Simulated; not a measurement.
Records of electronic-structure calculations.

### The energy per atom of Rh (fcc)

Symmetry: Fm-3m, No. 225, cubic system. Conventional cell: a = 3.780 Å, b = 3.780 Å, c = 3.780 Å, α = 90.00°, β = 90.00°, γ = 90.00°. Nearest to Rh lie 12 Rh at 2.67 Å.

```
method                           : plane-wave PAW DFT, PBEsol; relaxation of a reference phase for chemical potentials; PAW set soft_1
program                          : unnamed code
settings                         : cutoff 420 eV, 17×17×17 k-mesh, smearing width 0.05 eV, PAW set soft 1
cost                             : 1 run, 2.8 s in all on 4 threads of Arm Neoverse V1, shared host (the runs of this entry)
volume per atom, start and end   : 13.75 and 13.50 Å³
cell vectors at the end, lengths : 2.673, 2.673, 2.673 Å
```

The cell shrank by 1.8 % in volume. The energy per atom is on the program's own zero and has a meaning only in differences between runs alike.

[Logs are printed without paths, hosts, clocks, repeated set-up lines and the standing remarks that a program may print on its own settings, such as how far it seeks lower states.]

[Hosts, paths, dates, database ids (printed as entryN), source tags and the programs' standing remarks are cut or masked in the printed files.]
